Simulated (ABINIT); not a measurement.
## A GW chain in ABINIT: PbSe (Clausthalite)

How does a plane-wave GW calculation on PbSe (Clausthalite) run from the first input to the gap?

Calculated with ABINIT 10.8.3; PBE and many-body steps on it, plane waves.

**1. The structure**

It takes space group Fm-3m (No. 225, cubic). The conventional cell has a = 6.121 Å, b = 6.121 Å, c = 6.121 Å, α = 90.00°, β = 90.00°, γ = 90.00°. Nearest to Pb lie 6 Se at 3.06 Å. Se has 6 Pb at 3.06 Å nearest. Farther neighbours and most contacts between anions are not listed.

The cell and positions come from the Crystallography Open Database and are kept as given unless a step says otherwise. Spin-orbit coupling is left out unless a step names it.

**2. Ground state**

This step: ABINIT 10.8.3; DFT, PBE, plane waves, norm-conserving pseudopotentials.

The ground-state density comes first.

Contents of run.abi:

```
acell 3*1.0 Angstrom
rprim 
  -0.000000000000 3.060650000000 3.060650000000
  3.060650000000 -0.000000000000 3.060650000000
  3.060650000000 3.060650000000 -0.000000000000
ntypat 2
znucl 82 34
natom 2
typat 1 2
xred 
  0.000000000000 0.000000000000 0.000000000000
  0.500000000000 0.500000000000 0.500000000000
pp_dirpath "pseudos"
pseudos "Pb.upf, Se.upf"
ecut 48
ngkpt 6 6 6
nshiftk 1
shiftk 0 0 0
kptopt 1
chksymbreak 0
nband 28
occopt 1
tolvrs 1e-10
nstep 60
prtwf 0
optforces 0
optstress 0
indata_prefix "in"
outdata_prefix "out"
tmpdata_prefix "tmp"
```

Started as:

```console
> OMP_NUM_THREADS=1 mpirun -n 8 abinit run.abi > log
```

Numbers of over 12 decimals in the logs are rounded to 6 here.

The log of the run:

```text
.Version 10.8.3 of ABINIT. v10.8.2 released Aug 2026.

 Symmetries : space group Fm -3 m (#225); Bravais cF (face-center cubic)
================================================================================
 Values of the parameters that define the memory need of the present run
     intxc =       0    ionmov =       0      iscf =       7    lmnmax =       7
     lnmax =       7     mgfft =      54  mpssoang =       4    mqgrid =    3001
     natom =       2  nloc_mem =       1    nspden =       1   nspinor =       1
    nsppol =       1      nsym =      48    n1xccc =    2501    ntypat =       2
    occopt =       1   xclevel =       2
-    mband =          28        mffmem =           1         mkmem =           2
       mpw =        6168          nfft =      157464          nkpt =          16
================================================================================
  Rough estimation (10% accuracy) of disk space for files :
================================================================================

--------------------------------------------------------------------------------
------------- Echo of variables that govern the present computation ------------
--------------------------------------------------------------------------------
 -outvars: echo values of preprocessed input variables --------
            acell      1.8897261259E+00  1.8897261259E+00  1.8897261259E+00 Bohr

      chksymbreak           0
             ecut      4.80000000E+01 Hartree
-          fftalg         312

              ixc     -101130
              kpt      0.00000000E+00  0.00000000E+00  0.00000000E+00
                       1.66666667E-01  0.00000000E+00  0.00000000E+00
                       3.33333333E-01  0.00000000E+00  0.00000000E+00
                       5.00000000E-01  0.00000000E+00  0.00000000E+00
                       1.66666667E-01  1.66666667E-01  0.00000000E+00
                       3.33333333E-01  1.66666667E-01  0.00000000E+00
                       5.00000000E-01  1.66666667E-01  0.00000000E+00
                      -3.33333333E-01  1.66666667E-01  0.00000000E+00
                      -1.66666667E-01  1.66666667E-01  0.00000000E+00
   [... 5 further rows ...]
                      -3.33333333E-01  3.33333333E-01  1.66666667E-01
                      -3.33333333E-01  5.00000000E-01  1.66666667E-01
         kptrlatt        6    0    0      0    6    0      0    0    6
          kptrlen      4.90770878E+01
P           mkmem           2
            natom           2
            nband          28
            ngfft          54      54      54
             nkpt          16
            nstep          60
             nsym          48
           ntypat           2
              occ      2.000000  2.000000  2.000000  2.000000  2.000000  2.000000
                       2.000000  2.000000  2.000000  2.000000  2.000000  2.000000
                       2.000000  2.000000  2.000000  2.000000  2.000000  2.000000
                       2.000000  2.000000  2.000000  2.000000  2.000000  0.000000
                       0.000000  0.000000  0.000000  0.000000
        optforces           0
        optstress           0
            prtwf           0
            rprim     -0.0000000000E+00  3.0606500000E+00  3.0606500000E+00
[...]
spgroup         225

           tolvrs      1.00000000E-10

             xred      0.0000000000E+00  0.0000000000E+00  0.0000000000E+00
[...]
znucl       82.00000   34.00000

================================================================================

 chkinp: Checking input parameters for consistency.

================================================================================
== DATASET  1 ==================================================================
-   mpi_nproc: 8, omp_nthreads: 1 (-1 if OMP is not activated)

--- !DatasetInfo
iteration_state: {dtset: 1, }
dimensions: {natom: 2, nkpt: 16, mband: 28, nsppol: 1, nspinor: 1, nspden: 1, mpw: 6168, }
cutoff_energies: {ecut:  48.0, pawecutdg:  -1.0, }
electrons: {nelect:   4.60000000E+01, charge:   0.00000000E+00, occopt:   1.00000000E+00, tsmear:   1.00000000E-02, }

 Real(R)+Recip(G) space primitive vectors, cartesian coordinates (Bohr,Bohr^-1):
 R(1)=  0.0000000  5.7837903  5.7837903  G(1)= -0.0864485  0.0864485  0.0864485
 R(2)=  5.7837903  0.0000000  5.7837903  G(2)=  0.0864485 -0.0864485  0.0864485
 R(3)=  5.7837903  5.7837903  0.0000000  G(3)=  0.0864485  0.0864485 -0.0864485
 Unit cell volume ucvol=  3.8696136E+02 bohr^3
 Angles (23,13,12)=  6.00000000E+01  6.00000000E+01  6.00000000E+01 degrees

 getcut: wavevector=  0.0000  0.0000  0.0000  ngfft=  54  54  54
         ecut(hartree)=     48.000   => boxcut(ratio)=   2.11753

--- Pseudopotential description ------------------------------------------------
- Pb Generated using ONCVPSP code by D. R. Hamann
- 82.00000  22.00000  220131                  znucl, zion, pspdat
12 -101130 3 -1 1692                          pspcod,pspxc,lmax,lloc,mmax
     nproj     2     2     2     1
  pspatm : epsatm=   27.21822286
         --- l  ekb(1:nproj) -->
[...]
3    9.337611
 pspatm: atomic psp has been read  and splines computed

- Se Generated using ONCVPSP code by D. R. Hamann
- 34.00000  24.00000  171031                  znucl, zion, pspdat
12 -101130 2 -1 1214                          pspcod,pspxc,lmax,lloc,mmax
     nproj     2     2     2     0
  pspatm : epsatm=   25.39064422
         --- l  ekb(1:nproj) -->
[...]
2  -10.025082   -4.447563
 pspatm: atomic psp has been read  and splines computed

   2.42000789E+03                                ecore*ucvol(ha*bohr**3)
--------------------------------------------------------------------------------

_setup2: Arith. and geom. avg. npw (full set) are    6146.134    6146.124

================================================================================

--- !BeginCycle
iteration_state: {dtset: 1, }
solver: {iscf: 7, nstep: 60, nline: 4, wfoptalg: 0, }
tolerances: {tolvrs: 1.00E-10, }

     iter   Etot(hartree)      deltaE(h)  residm     vres2
 ETOT  1  -546.55587148277    -5.466E+02 1.503E+00 5.392E+01
 ETOT  2  -548.08399508039    -1.528E+00 1.705E-02 7.072E+01
 ETOT  3  -548.08924486702    -5.250E-03 1.298E-03 1.538E+01
 ETOT  4  -548.09071455146    -1.470E-03 1.910E-03 1.997E-01
 ETOT  5  -548.09073163564    -1.708E-05 5.765E-04 5.245E-02
 ETOT  6  -548.09073615384    -4.518E-06 7.468E-04 8.373E-04
 ETOT  7  -548.09073619814    -4.431E-08 1.399E-04 8.359E-04
 ETOT  8  -548.09073626263    -6.448E-08 1.719E-04 3.802E-06
 ETOT  9  -548.09073626279    -1.628E-10 2.854E-05 3.914E-07
 ETOT 10  -548.09073626283    -3.683E-11 3.544E-05 4.950E-10
 ETOT 11  -548.09073626283    -6.821E-12 7.017E-06 2.664E-12

 At SCF step   11       vres2   =  2.66E-12 < tolvrs=  1.00E-10 =>converged.

--- !ResultsGS
iteration_state: {dtset: 1, }
comment   : Summary of ground state results
lattice_vectors:
- [ -0.0000000,   5.7837903,   5.7837903, ]
- [  5.7837903,  -0.0000000,   5.7837903, ]
- [  5.7837903,   5.7837903,  -0.0000000, ]
lattice_lengths: [   8.17951,    8.17951,    8.17951, ]
lattice_angles: [ 60.000,  60.000,  60.000, ] # degrees, (23, 13, 12)
lattice_volume:   3.8696136E+02
convergence: {deltae: -6.821E-12, res2:  2.664E-12, residm:  7.017E-06, diffor:  0.000E+00, }
etotal    :  -5.48090736E+02
entropy   :   0.00000000E+00
fermie    :   2.64444545E-01
cartesian_stress_tensor: null
pressure_GPa: null
xred      :
- [  0.0000E+00,   0.0000E+00,   0.0000E+00, Pb]
- [  5.0000E-01,   5.0000E-01,   5.0000E-01, Se]
cartesian_forces: null
force_length_stats: {min: null, max: null, mean: null, }

 Integrated electronic density in atomic spheres:
 ------------------------------------------------
 Atom  Sphere_radius  Integrated_density
    1        2.00000         18.00104528
    2        2.00000         21.20587967
================================================================================

 ----iterations are completed or convergence reached----

 Mean square residual over all n,k,spin=   34.500E-09; max=  70.171E-07
 reduced coordinates (array xred) for    2 atoms
       0.000000000000      0.000000000000      0.000000000000
       0.500000000000      0.500000000000      0.500000000000
 rms dE/dt=  0.0000E+00; max dE/dt=  0.0000E+00; dE/dt below (all hartree)
    1       0.000000000000      0.000000000000      0.000000000000
    2       0.000000000000      0.000000000000      0.000000000000

 cartesian coordinates (angstrom) at end:
    1      0.000000     0.000000     0.000000
    2      3.060650     3.060650     3.060650
 length scales=  1.889726125908  1.889726125908  1.889726125908 bohr
              =  1.000000000000  1.000000000000  1.000000000000 angstroms
 prteigrs : about to open file out_EIG
 Fermi (or HOMO) energy (hartree) =   0.26444   Average Vxc (hartree)=  -0.36978
 Eigenvalues (hartree) for nkpt=  16  k points:
 kpt#   1, nband= 28, wtk=  0.00463, kpt=  0.0000  0.0000  0.0000 (reduced coord)
  -7.36544   -5.14101   -5.14101   -5.14101   -4.87105   -2.72812   -2.72812   -2.72812
  -1.47209   -1.47209   -1.47203   -1.47203   -1.47203   -0.35442   -0.35442   -0.35442
  -0.35427   -0.35427   -0.23520    0.03262    0.19547    0.19547    0.19547    0.43771
   0.43771    0.43771    0.50446    0.50446
 prteigrs : prtvol=0 or 1, do not print more k-points.

--- !EnergyTerms
iteration_state     : {dtset: 1, }
comment             : Components of total free energy in Hartree
kinetic             :  2.05112349404853E+02
hartree             :  1.99528776955087E+02
xc                  : -6.28459960879724E+01
Ewald energy        : -2.59808509956887E+02
psp_core            :  6.25387472231196E+00
local_psp           : -5.63562873130952E+02
non_local_psp       : -7.27683581692739E+01
total_energy        : -5.48090736262835E+02
total_energy_eV     : -1.49143087222921E+04
band_energy         : -8.93411299021777E+01

== END DATASET(S) ==============================================================
================================================================================

 -outvars: echo values of variables after computation  --------
           etotal     -5.4809073626E+02
            nband          28
             nkpt          16
          spgroup         225
 [... the other variables as echoed above ...]

 Calculation completed.
```

The job ended after 31 s (8 MPI ranks of Arm Neoverse N1, shared host; peak memory 0.78 GiB).

This step gave:

```
total energy               : -14914.3087 eV
gap                        : 0.2961 eV
k of the valence top       : 0.5, 0, 0
k of the conduction bottom : 0.5, 0, 0
least direct gap           : 0.2961 eV
```

The gap is direct, at (0.500, 0.000, 0.000).

[end of part 1 of 3]

[Paths, hosts, dates, memory and timing lines, banners, echoed tables and standing remarks are left out of the program output.]

[Logs are printed without paths, hosts, clocks, repeated set-up lines and the standing remarks that a program may print on its own settings, such as how far it seeks lower states.]

[Runs of the session that timed out or met a known fault of the program may be left out.]

[Hosts, paths, dates, database ids (printed as entryN), source tags and the programs' standing remarks are cut or masked in the printed files.]

[G0W0 gaps are taken among the corrected bands and points alone; a level outside them can change the order at an edge.]

[Where the unnamed code stands beside ABINIT at settings called matched, ABINIT's density can come from a denser mesh and the files from another edition; pairs whose starting gaps differed by over 0.03 eV were left out, so agreement reads better than it is.]
